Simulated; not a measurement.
## NaCl (Fm-3m): vibrational entropy S against temperature, fitted and tested on a withheld row

The database entry behind the starting cell differs from later determinations by our own check (an axis about 0.4 % short against later determinations), so it need not match the best structure at ambient conditions.

System: NaCl (Fm-3m), 1 Na and 1 Cl in the cell. Cell as run: a = 3.961, b = 3.961, c = 3.961 Å, angles 60.0, 60.0, 60.0°, 2 atoms. From the study “Lattice dynamics of NaCl (Fm-3m)”.

Method: DFT PBEsol, scalar-relativistic, plane waves, PAW. Settings shared by all rows: cutoff 420 eV, 8×8×8 k-mesh, 4×4×4 q-mesh, fixed occupations. Without the field, the optical modes at Γ form one degenerate level at 166 cm⁻¹. These are harmonic frequencies at zero temperature: anharmonic shifts, linewidths and thermal expansion are left out.

Harmonic thermodynamic functions per atom, from the density of states. Interpolated from a 4×4×4 q mesh.

Computed values, one withheld:

```csv
temperature (K),vibrational entropy S (J/mol-atom/K)
0,0.00
50,3.46
100,12.53
200,26.82
300,36.30
400,43.26
500,48.72
600,53.20
700,57.02
800,60.32
900,63.25
1000,?
```

Choose a law, fit it, and give the withheld vibrational entropy S (temperature = 1000 K).

**Law.** At high temperature the harmonic entropy is S = 3R [ln(T/θ₀) + 1] + b/T², with kθ₀ the geometric mean of ħω, so S − 3R ln T is a straight line in 1/T² (3R = 24.943 J/(mol K), T in K). Only rows from 300 K up are used. In symbols, S − 3R ln T = c0 + c1 (10⁴/T²), with vibrational entropy S in J/mol-atom/K.

**Fit.** Least squares on 7 rows: the means are 0.0413953 for 10⁴/T² and -106.292 for S − 3R ln T; the sums about the means are Sxx = 0.00744136 and Sxy = 0.0345358. So c1 = Sxy/Sxx = 4.6411 and c0 = -106.292 − c1 × 0.0413953 = -106.484.

```csv
temperature (K),10⁴/T²,S − 3R ln T,computed,fit,computed − fit
300,0.11111,-105.9717,36.30,36.303,-0.003
400,0.0625,-106.1875,43.26,43.254,0.006
500,0.04,-106.2935,48.72,48.715,0.005
600,0.027778,-106.3612,53.20,53.206,-0.006
700,0.020408,-106.3862,57.02,57.017,0.003
800,0.015625,-106.4169,60.32,60.325,-0.005
900,0.012346,-106.4249,63.25,63.248,0.002
```

The intercept is 3R (1 − ln θ₀), so θ₀ = exp(1 − c0/3R) = 194 K, or 135 cm⁻¹.

**Prediction.** At temperature = 1000 K, 10⁴/T² = 0.01, the fit gives S − 3R ln T = -106.4376, so the law predicts 65.865 J/mol-atom/K. The computed value is 65.86 J/mol-atom/K, within one unit of its last digit of the prediction. The row lies beyond the fitted rows, so this is an extrapolation.

Run time: 23 s on 4 threads of AMD EPYC 9R45 (Zen 5), shared host (DFPT phonons, PBEsol, NaCl, 2 atoms, k-mesh 8×8×8, cutoff 420 eV, q-mesh 4×4×4).

[Logs are printed without paths, hosts, clocks, repeated set-up lines and the standing remarks that a program may print on its own settings, such as how far it seeks lower states.]

[Hosts, paths, dates, database ids (printed as entryN), source tags and the programs' standing remarks are cut or masked in the printed files.]
